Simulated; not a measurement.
**Ti_i (4-fold void) (0) in a 96-atom cell of TiO2 (Pbcn)**

One charge state (0) of a self-interstitial in TiO2 (Pbcn), run in a cell of 96 host atoms with 1 Ti put in.

Method: plane-wave PAW DFT, r2SCAN; relaxation and single points of a defect supercell.

## Step 1: The starting structure

The cell holds 97 atoms: 33 Ti and 64 O. Cell: a = 9.092 Å, b = 11.028 Å, c = 9.789 Å, α = 90.0°, β = 90.0°, γ = 90.0°. It derives from TiO2 (space group Pbcn). Nearest the centre at fractional (0.312, 0.062, 0.378): Ti97 at 0.00 Å, O23 at 1.72 Å, O31 at 1.72 Å, O9 at 1.73 Å, Ti52 at 1.73 Å, O12 at 2.29 Å, O30 at 2.38 Å, O10 at 2.44 Å.

The host's dielectric constants go in as inputs: (8.12, 6.56, 7.66) for the electrons alone, (96.87, 32.60, 88.33) with the ions, computed on the host (DFPT, PBEsol, on the r2SCAN cell), and a cell off the functional's own equilibrium shifts the ionic part.

The cell's shortest repeat is 9.1 Å.

The total moment is held at 2 μB.

## Step 2: Relaxing the atoms, r2SCAN

Each atom starts 0.05 Å or so off its site in a random direction. Forces are taken at one point at (¼, ¼, ¼). The moment is locked at 2 μB to get this spin state; other moments, where tried, are runs of their own.

q0_M2.relax/input.yaml

```yaml
crystal:
  lattice:
    - [9.09219236, 0.0, 0.0]
    - [0.0, 11.02767219, 0.0]
    - [0.0, 0.0, 9.78926936]
  atoms:
    - { symbol: Ti, position: [0.25, 0.33790918, 0.375] }
    - { symbol: Ti, position: [0.0, 0.41209082, 0.125] }
    - { symbol: Ti, position: [0.25, 0.16209082, 0.125] }
    - { symbol: Ti, position: [0.0, 0.08790918, 0.375] }
    - { symbol: O, position: [0.36443544, 0.30908056, 0.04041664] }
    - { symbol: O, position: [0.11443544, 0.44091944, 0.45958336] }
    - { symbol: O, position: [0.38556456, 0.44091944, 0.29041664] }
    - { symbol: O, position: [0.13556456, 0.30908056, 0.20958336] }
    - { symbol: O, position: [0.36443544, 0.19091944, 0.29041664] }
    - { symbol: O, position: [0.11443544, 0.05908056, 0.20958336] }
    - { symbol: O, position: [0.38556456, 0.05908056, 0.04041664] }
    - { symbol: O, position: [0.13556456, 0.19091944, 0.45958336] }
[... 2 atom lines left out ...]
    - { symbol: Ti, position: [0.25, 0.16209082, 0.625] }
[... 1 atom line left out ...]
    - { symbol: O, position: [0.36443544, 0.30908056, 0.54041664] }
[... 2 atom lines left out ...]
    - { symbol: O, position: [0.13556456, 0.30908056, 0.70958336] }
    - { symbol: O, position: [0.36443544, 0.19091944, 0.79041664] }
    - { symbol: O, position: [0.11443544, 0.05908056, 0.70958336] }
    - { symbol: O, position: [0.38556456, 0.05908056, 0.54041664] }
    - { symbol: O, position: [0.13556456, 0.19091944, 0.95958336] }
    - { symbol: Ti, position: [0.25, 0.83790918, 0.375] }
    - { symbol: Ti, position: [0.0, 0.91209082, 0.125] }
[... 2 atom lines left out ...]
    - { symbol: O, position: [0.36443544, 0.80908056, 0.04041664] }
    - { symbol: O, position: [0.11443544, 0.94091944, 0.45958336] }
    - { symbol: O, position: [0.38556456, 0.94091944, 0.29041664] }
    - { symbol: O, position: [0.13556456, 0.80908056, 0.20958336] }
    - { symbol: O, position: [0.36443544, 0.69091944, 0.29041664] }
[... 2 atom lines left out ...]
    - { symbol: O, position: [0.13556456, 0.69091944, 0.45958336] }
[... 1 atom line left out ...]
    - { symbol: Ti, position: [0.0, 0.91209082, 0.625] }
[... 2 atom lines left out ...]
    - { symbol: O, position: [0.36443544, 0.80908056, 0.54041664] }
    - { symbol: O, position: [0.11443544, 0.94091944, 0.95958336] }
    - { symbol: O, position: [0.38556456, 0.94091944, 0.79041664] }
    - { symbol: O, position: [0.13556456, 0.80908056, 0.70958336] }
[... 7 atom lines left out ...]
    - { symbol: Ti, position: [0.5, 0.08790918, 0.375] }
[... 3 atom lines left out ...]
    - { symbol: O, position: [0.63556456, 0.30908056, 0.20958336] }
    - { symbol: O, position: [0.86443544, 0.19091944, 0.29041664] }
    - { symbol: O, position: [0.61443544, 0.05908056, 0.20958336] }
[... 1 atom line left out ...]
    - { symbol: O, position: [0.63556456, 0.19091944, 0.45958336] }
[... 9 atom lines left out ...]
    - { symbol: O, position: [0.61443544, 0.05908056, 0.70958336] }
    - { symbol: O, position: [0.88556456, 0.05908056, 0.54041664] }
[... 1 atom line left out ...]
    - { symbol: Ti, position: [0.75, 0.83790918, 0.375] }
    - { symbol: Ti, position: [0.5, 0.91209082, 0.125] }
[... 3 atom lines left out ...]
    - { symbol: O, position: [0.61443544, 0.94091944, 0.45958336] }
    - { symbol: O, position: [0.88556456, 0.94091944, 0.29041664] }
    - { symbol: O, position: [0.63556456, 0.80908056, 0.20958336] }
[... 5 atom lines left out ...]
    - { symbol: Ti, position: [0.5, 0.91209082, 0.625] }
[... 10 atom lines left out ...]
    - { symbol: Ti, position: [0.312369, 0.062218, 0.378465] }
  host:
    repeats: [2, 2, 2]
    atoms:
      - { symbol: Ti, position: [0.5, 0.67581836, 0.75] }
      - { symbol: Ti, position: [0.0, 0.82418164, 0.25] }
      # ... 10 more atoms of the perfect host
basis:
  ecutwfc: 500
  xc_grid: 2
hamiltonian:
  xc: r2scan
  pseudopotentials: { kind: paw, paw: { folder: soft_1 } }
kpoints:
  mp_grid: { grid: [1, 1, 1], shift: [0.25, 0.25, 0.25] }
magnetization:
  spin_polarized: true
  initial_magnetization: 2
  spin_locking: { lock_magnetization: hard }
scf:
  occupations: { method: fixed }
  max_iter: 60
output:
  forces: true
  charged_corrections:
    epsilon: [8.12, 6.56, 7.66]
    static_epsilon: [96.87, 32.6, 88.33]
    defect_position: [0.312369, 0.062218, 0.378465]
relax:
  f_tol: 0.02
  max_steps: 80
  random_displacement: { amplitude: 0.05, seed: 9604 }
checkpoint:
  write: "../q0_M2.relax.run"
  compress: false
  write_wavefunctions: true
  write_every: 100000
```

Run with:

```
> dft run input.yaml --threads 5 --pin off --max-ram 37683MiB --backend cuda --events-out ev --progress --plain --runs-dir out
```

Numbers of over 12 decimals in the logs are rounded to 6 here.

Output:

```text
[... repeated set-up lines and file paths are left out, and long positions are rounded to six places ...]
Warning: This run holds its total moment fixed (magnetization.spin_locking.lock_magnetization: hard) and mixes its density by anderson or broyden (scf.mixing.algorithm, typed or taken by auto). [...]
Engine: dft, x86_64-unknown-linux-gnu
Pseudopotentials: kind: paw
Pseudopotential: Ti, paw, valence charge 12, recommended cutoff 500 eV (meta_gga), soft_1/Ti.paw
Pseudopotential: O, paw, valence charge 6, recommended cutoff 500 eV (meta_gga), soft_1/O.paw
Functional definition: r2SCAN
  parameter k0 = 0.174
  parameter k1 = 0.065
  parameter a1 = 4.9479
  exchange = r2scan_x(k0 = k0, k1 = k1, a1 = a1)
  correlation = r2scan_c
device memory: the entry about to start is reckoned to put 9.2 GiB on a device that reports 73.6 GiB free
GPU FFT provider: cuFFT
GPU libraries: cuBLAS 13.8.2, cuFFT 12.4.0, cuSOLVER 12.3.4
Crystal: 97 atoms, lattice volume = 981.528 Å³
Basis set: ecut = 500 eV, 24899 PW (Γ), exchange–correlation on 144×162×144 points (8 copies of the dense FFT grid, shifted against one another)
Bands: 488, of which v1, the nominal top of the filled ones, is band 390 counted from 1 (389 counted from 0)
Symmetry: 1 space group operations
k-points: 1
Non-local potential: Ti, projectors of the file, l = 0: 3, l = 1: 2, l = 2: 3, l = 3: 1
Non-local potential: O, projectors of the file, l = 0: 2, l = 1: 2, l = 2: 1
PAW form: soft (Blöchl's): semilocal exchange-correlation on the pseudo side does not see the compensation charge
PAW frozen core: Ti, regenerated for the run's functional (the file was generated under x = pbe(κ = 0.804, μ = 0.219515), c = pbe(β = 0.066725))
PAW frozen core: O, regenerated for the run's functional (the file was generated under x = pbe(κ = 0.804, μ = 0.219515), c = pbe(β = 0.066725))
PAW one-centre angular grid: Ti, 590 points (default); XC on 160 Gauss nodes
PAW one-centre angular grid: O, 302 points (default); XC on 160 Gauss nodes
Initial density: superposition of atomic densities (chi_scale 0.1, normalization cell, long waves kept (reshape's long-wave potential 0.50 eV rms))
Starting moments: Σ|m| = 2 μB on 97 of 97 sites
Initial wavefunctions: pseudopotential atomic-orbital guess
GPU buffer pool allocated for 419904 grid points (all kernels)
GPU transforms: local potential and band sums: pruned to the plane-wave sphere, on 72×81×72
Functional: x = r2scan, c = r2scan; τ floored in thin density (d = 2e-4 eV/Å³)
SCF iter   1: F=—  HF=-119194.718229 eV  |F-HF|=—  |Δ(HF+E_count)|=         —  Δρ=5.75e-2 (↑5.74e-2 ↓5.75e-2)  dr2=2.84e2  dr2_τ=3.64e0  dr2_m=3.19e-1  M=2.000 μB ∫|m|=2.086 μB  β_m=1.20  ethr=3.10e-3  ⟨swp⟩=4.0  Hψ=2648  notcnv=0  defer=190
preconditioner: auto → Resta (q_TF=auto, 2.626 Å⁻¹)  ε∞=7.2  [insulator: Δε(μ)=0.066 eV  Ē_g=10.799 eV  n_scr=286 (ndim 8)  ℏωp=26.9 eV  f_vac=0.000  ε∞_Penn≈7.2]
spin=Collinear: Resta preconditioning applied to the charge; magnetization (m = ρ↑ − ρ↓) channel mixes plain (no charge-response kernel on spin).
SCF iter   2: F=—  HF=-119171.707763 eV  |F-HF|=—  |Δ(HF+E_count)|=    2.30e1  Δρ=2.81e-2 (↑2.71e-2 ↓2.81e-2)  dr2=2.95e1  dr2_τ=7.77e-1  dr2_m=8.99e-1  M=2.000 μB ∫|m|=2.626 μB  β_m=1.20  ethr=3.10e-3  ⟨swp⟩=3.5  Hψ=1846  notcnv=0  defer=189  κ⁻¹=1.0e0(r=1)
SCF iter   3: F=—  HF=-119173.113592 eV  |F-HF|=—  |Δ(HF+E_count)|=    1.41e0  Δρ=1.74e-2 (↑1.74e-2 ↓1.73e-2)  dr2=1.10e1  dr2_τ=1.54e-1  dr2_m=5.70e-2  M=2.000 μB ∫|m|=2.315 μB  β_m=1.20  ethr=3.10e-3  ⟨swp⟩=2.0  Hψ=1803  notcnv=0  defer=186  κ⁻¹=4.7e-2(r=2)
SCF iter   4: F=—  HF=-119174.069126 eV  |F-HF|=—  |Δ(HF+E_count)|=   9.56e-1  Δρ=1.14e-2 (↑1.13e-2 ↓1.14e-2)  dr2=4.10e0  dr2_τ=5.59e-2  dr2_m=7.40e-3  M=2.000 μB ∫|m|=2.272 μB  β_m=1.20  ethr=1.41e-3  ⟨swp⟩=2.0  Hψ=1418  notcnv=0  defer=187  κ⁻¹=6.3e-3(r=3)
SCF iter   5: F=—  HF=-119174.473293 eV  |F-HF|=—  |Δ(HF+E_count)|=   4.04e-1  Δρ=5.00e-3 (↑5.00e-3 ↓4.83e-3)  dr2=7.10e-1  dr2_τ=1.20e-2  dr2_m=4.60e-3  M=2.000 μB ∫|m|=2.354 μB  β_m=1.20  ethr=5.26e-4  ⟨swp⟩=3.0  Hψ=1536  notcnv=0  defer=189  κ⁻¹=1.5e-3(r=4)
SCF iter   6: F=—  HF=-119174.536879 eV  |F-HF|=—  |Δ(HF+E_count)|=   6.36e-2  Δρ=2.28e-3 (↑2.19e-3 ↓2.28e-3)  dr2=1.56e-1  dr2_τ=2.68e-3  dr2_m=2.59e-3  M=2.000 μB ∫|m|=2.423 μB  β_m=1.20  ethr=9.11e-5  ⟨swp⟩=2.0  Hψ=1776  notcnv=0  defer=186  κ⁻¹=4.0e-4(r=5)
SCF iter   7: F=—  HF=-119174.559920 eV  |F-HF|=—  |Δ(HF+E_count)|=   2.30e-2  Δρ=1.19e-3 (↑1.18e-3 ↓1.19e-3)  dr2=4.36e-2  dr2_τ=7.91e-4  dr2_m=4.08e-4  M=2.000 μB ∫|m|=2.466 μB  β_m=1.20  ethr=2.00e-5  ⟨swp⟩=3.0  Hψ=1543  notcnv=0  defer=192  κ⁻¹=1.0e-4(r=6)
SCF iter   8: F=—  HF=-119174.572908 eV  |F-HF|=—  |Δ(HF+E_count)|=   1.30e-2  Δρ=6.56e-4 (↑6.56e-4 ↓6.56e-4)  dr2=1.28e-2  dr2_τ=2.43e-4  dr2_m=4.67e-5  M=2.000 μB ∫|m|=2.497 μB  β_m=1.20  ethr=5.58e-6  ⟨swp⟩=3.0  Hψ=1551  notcnv=0  defer=192  κ⁻¹=1.7e-5(r=7)
SCF iter   9: F=—  HF=-119174.568202 eV  |F-HF|=—  |Δ(HF+E_count)|=   4.71e-3  Δρ=3.52e-4 (↑3.52e-4 ↓3.20e-4)  dr2=3.14e-3  dr2_τ=6.90e-5  dr2_m=7.49e-5  M=2.000 μB ∫|m|=2.513 μB  β_m=1.20  ethr=1.65e-6  ⟨swp⟩=3.0  Hψ=1574  notcnv=0  defer=192  κ⁻¹=6.2e-6(r=8)
SCF iter  10: F=—  HF=-119174.576350 eV  |F-HF|=—  |Δ(HF+E_count)|=   8.15e-3  Δρ=1.98e-4 (↑1.94e-4 ↓1.98e-4)  dr2=1.10e-3  dr2_τ=1.98e-5  dr2_m=1.03e-5  M=2.000 μB ∫|m|=2.519 μB  β_m=1.20  ethr=4.02e-7  ⟨swp⟩=2.0  Hψ=1750  notcnv=0  defer=192  κ⁻¹=5.8e-5(r=8)
SCF iter  11: F=—  HF=-119174.576554 eV  |F-HF|=—  |Δ(HF+E_count)|=   2.05e-4  Δρ=1.05e-4 (↑1.04e-4 ↓1.05e-4)  dr2=2.52e-4  dr2_τ=6.14e-6  dr2_m=2.20e-6  M=2.000 μB ∫|m|=2.525 μB  β_m=1.20  ethr=1.41e-7  ⟨swp⟩=2.5  Hψ=1561  notcnv=0  defer=192  κ⁻¹=3.8e-5(r=8)
SCF iter  12: F=—  HF=-119174.576621 eV  |F-HF|=—  |Δ(HF+E_count)|=   6.66e-5  Δρ=4.81e-5 (↑4.79e-5 ↓4.81e-5)  dr2=5.46e-5  dr2_τ=1.41e-6  dr2_m=3.64e-7  M=2.000 μB ∫|m|=2.527 μB  β_m=1.20  ethr=3.23e-8  ⟨swp⟩=2.5  Hψ=1566  notcnv=0  defer=192  κ⁻¹=1.8e-5(r=8)
SCF iter  13: F=—  HF=-119174.576646 eV  |F-HF|=—  |Δ(HF+E_count)|=   2.46e-5  Δρ=2.50e-5 (↑2.50e-5 ↓2.48e-5)  dr2=1.32e-5  dr2_τ=3.55e-7  dr2_m=5.72e-8  M=2.000 μB ∫|m|=2.529 μB  β_m=1.20  ethr=6.99e-9  ⟨swp⟩=2.5  Hψ=1524  notcnv=0  defer=192  κ⁻¹=1.8e-5(r=8)
SCF iter  14: F=-119174.576654 eV  HF=-119174.576652 eV  |F-HF|=1.91e-6  |Δ(HF+E_count)|=   6.57e-6  Δρ=1.39e-5 (↑1.37e-5 ↓1.39e-5)  dr2=3.91e-6  dr2_τ=1.06e-7  dr2_m=2.74e-8  M=2.000 μB ∫|m|=2.529 μB  ethr=1.28e-9  ⟨swp⟩=4.0  Hψ=2514  notcnv=0
SCF 1 converged in 14 iterations: F = -119174.576654 eV  dr2 = 3.91e-6
[...]
relax step  11: F+E_penalty+E_count = -119187.20280996 eV  Δ(F+E_penalty+E_count) = -9.111e-4 eV  max|allowed force component| = 4.189e-2 eV/Å  Δτ_max = 0.0038 Å  (11 SCF iters, accepted)
relax step  12: F+E_penalty+E_count = -119187.20352685 eV  Δ(F+E_penalty+E_count) = -7.169e-4 eV  max|allowed force component| = 2.356e-2 eV/Å  Δτ_max = 0.0076 Å  (10 SCF iters, dr2 threshold 4.31e-7 eV, accepted)
SCF iter   1: F=—  HF=-119187.196219 eV  |F-HF|=—  |Δ(HF+E_count)|=         —  Δρ=1.42e-4 (↑1.42e-4 ↓6.93e-5)  dr2=5.21e-4  dr2_τ=4.88e-4  dr2_m=3.77e-5  M=2.000 μB ∫|m|=2.585 μB  β_m=1.20  ethr=1.61e-6  ⟨swp⟩=4.0  Hψ=1507  notcnv=0  defer=188
SCF iter   2: F=—  HF=-119187.196619 eV  |F-HF|=—  |Δ(HF+E_count)|=   3.99e-4  Δρ=5.93e-5 (↑5.60e-5 ↓5.93e-5)  dr2=1.50e-4  dr2_τ=1.49e-6  dr2_m=1.11e-6  M=2.000 μB ∫|m|=2.585 μB  β_m=1.20  ethr=6.68e-8  ⟨swp⟩=2.5  Hψ=1786  notcnv=0  defer=152  κ⁻¹=1.0e0(r=1)
SCF iter   3: F=—  HF=-119187.196641 eV  |F-HF|=—  |Δ(HF+E_count)|=   2.27e-5  Δρ=4.08e-5 (↑4.08e-5 ↓3.65e-5)  dr2=3.66e-5  dr2_τ=9.12e-7  dr2_m=1.95e-6  M=2.000 μB ∫|m|=2.585 μB  β_m=1.20  ethr=1.93e-8  ⟨swp⟩=2.5  Hψ=1456  notcnv=0  defer=152  κ⁻¹=1.2e-1(r=2)
SCF iter   4: F=—  HF=-119187.203812 eV  |F-HF|=—  |Δ(HF+E_count)|=   7.17e-3  Δρ=2.56e-5 (↑2.54e-5 ↓2.56e-5)  dr2=1.79e-5  dr2_τ=3.05e-7  dr2_m=3.15e-8  M=2.000 μB ∫|m|=2.584 μB  β_m=1.20  ethr=4.70e-9  ⟨swp⟩=2.0  Hψ=1551  notcnv=0  defer=152  κ⁻¹=9.1e-3(r=3)
SCF iter   5: F=—  HF=-119187.203812 eV  |F-HF|=—  |Δ(HF+E_count)|=   6.15e-7  Δρ=1.83e-5 (↑1.83e-5 ↓1.16e-5)  dr2=7.69e-6  dr2_τ=1.40e-7  dr2_m=5.04e-7  M=2.000 μB ∫|m|=2.584 μB  β_m=1.20  ethr=2.30e-9  ⟨swp⟩=2.0  Hψ=1548  notcnv=0  defer=152  κ⁻¹=1.7e-3(r=4)
SCF iter   6: F=—  HF=-119187.203813 eV  |F-HF|=—  |Δ(HF+E_count)|=   3.34e-7  Δρ=5.28e-6 (↑5.28e-6 ↓5.27e-6)  dr2=8.44e-7  dr2_τ=1.43e-8  dr2_m=3.29e-9  M=2.000 μB ∫|m|=2.584 μB  β_m=1.20  ethr=9.86e-10  ⟨swp⟩=2.5  Hψ=1553  notcnv=0  defer=152  κ⁻¹=4.8e-4(r=5)
SCF iter   7: F=—  HF=-119187.203813 eV  |F-HF|=—  |Δ(HF+E_count)|=   1.48e-7  Δρ=3.21e-6 (↑3.21e-6 ↓2.96e-6)  dr2=2.18e-7  dr2_τ=4.91e-9  dr2_m=4.27e-9  M=2.000 μB ∫|m|=2.584 μB  β_m=1.20  ethr=1.08e-10  ⟨swp⟩=3.0  Hψ=1556  notcnv=0  defer=152  κ⁻¹=9.1e-5(r=6)
SCF iter   8: F=-119187.203813 eV  HF=-119187.203813 eV  |F-HF|=1.66e-8  |Δ(HF+E_count)|=   4.45e-8  Δρ=1.76e-6 (↑1.76e-6 ↓1.71e-6)  dr2=6.20e-8  dr2_τ=1.61e-9  dr2_m=9.79e-10  M=2.000 μB ∫|m|=2.584 μB  ethr=1.28e-11  ⟨swp⟩=4.5  Hψ=2497  notcnv=0
SCF 13 converged in 8 iterations: F = -119187.203813 eV  dr2 = 6.20e-8
relax step  13: F+E_penalty+E_count = -119187.20381291 eV  Δ(F+E_penalty+E_count) = -2.861e-4 eV  max|allowed force component| = 1.304e-2 eV/Å  Δτ_max = 0.0016 Å  (8 SCF iters, accepted)
NSCF: frozen V_eff on 1 k-points
the band table was solved once a step of the walk had ended and its energy, with any forces and stress, was formed, with the checks that follow a solve (4606 applications of the Hamiltonian). They found nothing against the state; [...]
iter 1 solved again at ethr=7.91e-12 eV; its pass at ethr=3.10e-3 eV (dr2=6.17e-8 eV) is discarded
SCF iter   1: F=—  HF=-119187.203813 eV  |F-HF|=—  |Δ(HF+E_count)|=         —  Δρ=1.77e-6 (↑1.77e-6 ↓1.71e-6)  dr2=6.20e-8  dr2_τ=1.61e-9  dr2_m=9.81e-10  M=2.000 μB ∫|m|=2.584 μB  β_m=1.20  ethr=7.91e-12  ⟨swp⟩=2.0  Hψ=3492  notcnv=0
SCF iter   2: F=-119187.203813 eV  HF=-119187.203813 eV  |F-HF|=1.14e-8  |Δ(HF+E_count)|=   1.19e-8  Δρ=1.28e-6 (↑1.28e-6 ↓1.27e-6)  dr2=3.72e-8  dr2_τ=8.09e-10  dr2_m=5.46e-11  M=2.000 μB ∫|m|=2.584 μB  ethr=7.91e-12  ⟨swp⟩=3.0  Hψ=2124  notcnv=0
SCF 14 converged in 2 iterations: F = -119187.203813 eV  dr2 = 3.72e-8
NSCF: frozen V_eff on 1 k-points
the band table was solved once a step of the walk had ended and its energy, with any forces and stress, was formed, with the checks that follow a solve (3591 applications of the Hamiltonian). They found nothing against the state; [...]
SCF converged after 2 iterations
Stability not checked: this state was not tested for a lower state beside it, because the mixer in use, unlike msr1, does not test its closes by its own steps (another_mixer; see scf.mixing.algorithm and scf.lower_state_search)
Magnetization: 2.0000 μB (391.0000 up, 389.0000 down)
Absolute magnetization: 2.5978 μB (∫|ρ↑−ρ↓|, with the PAW one-centre terms)
Spin contamination: 0.0855 ħ² per cell (⟨S²⟩ above its minimum at these occupations)
Per-site moments (μB) at R_I (Å): [(0.00934288, 0.762019), (0.013970, 0.769627), (0.236696, 0.781421), [... 94 left out ...]
Free energy (F): -119187.203813 eV
Harris-Foulkes:  -119187.203813 eV  (|F-HF|=1.14e-8)
Internal energy: -119187.203813 eV  (E = F + TS)
E sigma→0 (E₀):  -119187.203813 eV
Fermi energy:    11.921879 (↑ 11.921879, ↓ 11.510585) eV
--- Per-component energies (eV) ---
  E_band       = -6793.724019
  E_kinetic    = 20121.721213
  E_local      = -50191.839780  (includes V_loc(G=0)·N_el)
  E_nonlocal   = 5166.109792
  E_hartree    = 18972.082830
  E_xc         = -8310.707403
  E_vxc        = -11939.715422  (∫ρ·V_xc dr)
  E_paw        = -45132.917652  (= ΣΔE_a)
  E_vpaw       = -8656.617763  (= ΣTr[D̂ρ^β])
  E_aug_tail   = 0.016612  (compensation charges beyond the density's cutoff)
  E_vtau       = 762.435272  (kinetic-family band-sum trace: ∫τ·v_τ [+ j·A + Jᵃ·Aᵃ] dr)
  E_ewald      = -59801.261132
  E_core_change = -10.408292  (= ΣΔE_core)
  E_smearing   = -0.000000  (= −TS)
  E_closure    = -0.000000  (closes the sum)
  Σ components = -119187.203813   (vs F -119187.203813, Δ=0.00e0)
--- Forces (eV/Å), atoms counted from 1 ---
  atom   1  Ti    -0.00377671     0.00409649    -0.00438500
  atom   2  Ti     0.00051794     0.00025644     0.00008821
  [... 6 atoms left out ...]
  atom   9  O     -0.00326448     0.00361932    -0.00153853
  atom  10  O     -0.00018621     0.00185638    -0.00464374
  [... 1 atom left out ...]
  atom  12  O      0.00169067     0.00331395     0.00143474
  [... 2 atoms left out ...]
  atom  15  Ti     0.00105771    -0.00180027    -0.00290879
  [... 7 atoms left out ...]
  atom  23  O     -0.00180313     0.00174352     0.00510038
  [... 1 atom left out ...]
  atom  25  Ti     0.00002154    -0.00419382     0.00067036
  [... 4 atoms left out ...]
  atom  30  O      0.00103341    -0.00044864    -0.00091302
  atom  31  O      0.00075711     0.00218515    -0.00425948
  [... 20 atoms left out ...]
  atom  52  Ti     0.00671441     0.00087069    -0.00093720
  [... 44 atoms left out ...]
  atom  97  Ti     0.00322183    -0.00085452     0.00856335
  max |Σ_I F_I| component: 6.34e-3 eV/Å
--- Band table (eV) ---
  k-point 0 ↑: bands = ["-49.6813", "-49.6583", "-49.6550", "-49.6523", [... 480 left out ...] "14.0507", "14.0622", "14.5832", "14.6489"]
  k-point 0 ↓: bands = ["-49.6742", "-49.6394", "-49.6356", "-49.6340", [... 480 left out ...] "14.2084", "14.5531", "14.6176", "14.6922"]
--- Relaxed structure (13 steps of the walk, 11 accepted, 0 SCFs on fresh bases) ---
  F+E_penalty+E_count = -119187.20381291 eV   max|allowed force component| = 1.304e-2 eV/Å
  atoms:
    - { symbol: Ti, position: [0.250640, 0.340520, 0.375356] }
    - { symbol: Ti, position: [0.004146, 0.413463, 0.124104] }
    [... 6 atoms left out ...]
    - { symbol: O, position: [0.369115, 0.188284, 0.292924] }
    - { symbol: O, position: [0.116790, 0.059139, 0.213367] }
    [... 1 atom left out ...]
    - { symbol: O, position: [0.133754, 0.188362, 0.456306] }
    [... 2 atoms left out ...]
    - { symbol: Ti, position: [0.248393, 0.171902, 0.634875] }
    [... 7 atoms left out ...]
    - { symbol: O, position: [0.384873, 0.058866, 0.536521] }
    [... 1 atom left out ...]
    - { symbol: Ti, position: [0.250545, 0.813338, 0.374766] }
    [... 4 atoms left out ...]
    - { symbol: O, position: [0.114798, 0.940018, 0.460487] }
    - { symbol: O, position: [0.387028, 0.939966, 0.289441] }
    [... 20 atoms left out ...]
    - { symbol: Ti, position: [0.528534, 0.082417, 0.371427] }
    [... 44 atoms left out ...]
    - { symbol: Ti, position: [0.250944, 0.056120, 0.374695] }
```

The job ended after 35 s (1 × NVIDIA H100 80GB HBM3 with 5 threads of AMD EPYC 7R13 (Zen 3), shared host; peak memory 3 GiB).

(Continued in part 2 of 2.)

[Logs are printed without paths, hosts, clocks, repeated set-up lines and the standing remarks that a program may print on its own settings, such as how far it seeks lower states.]

[Hosts, paths, dates, database ids (printed as entryN), source tags and the programs' standing remarks are cut or masked in the printed files.]

[A defect's name tells the site on which it was built; relaxed atoms can leave that site.]

[For some hosts the program warned that the k-mesh of the response run may be too coarse for force constants and the static dielectric constant; such warnings are not shown here.]
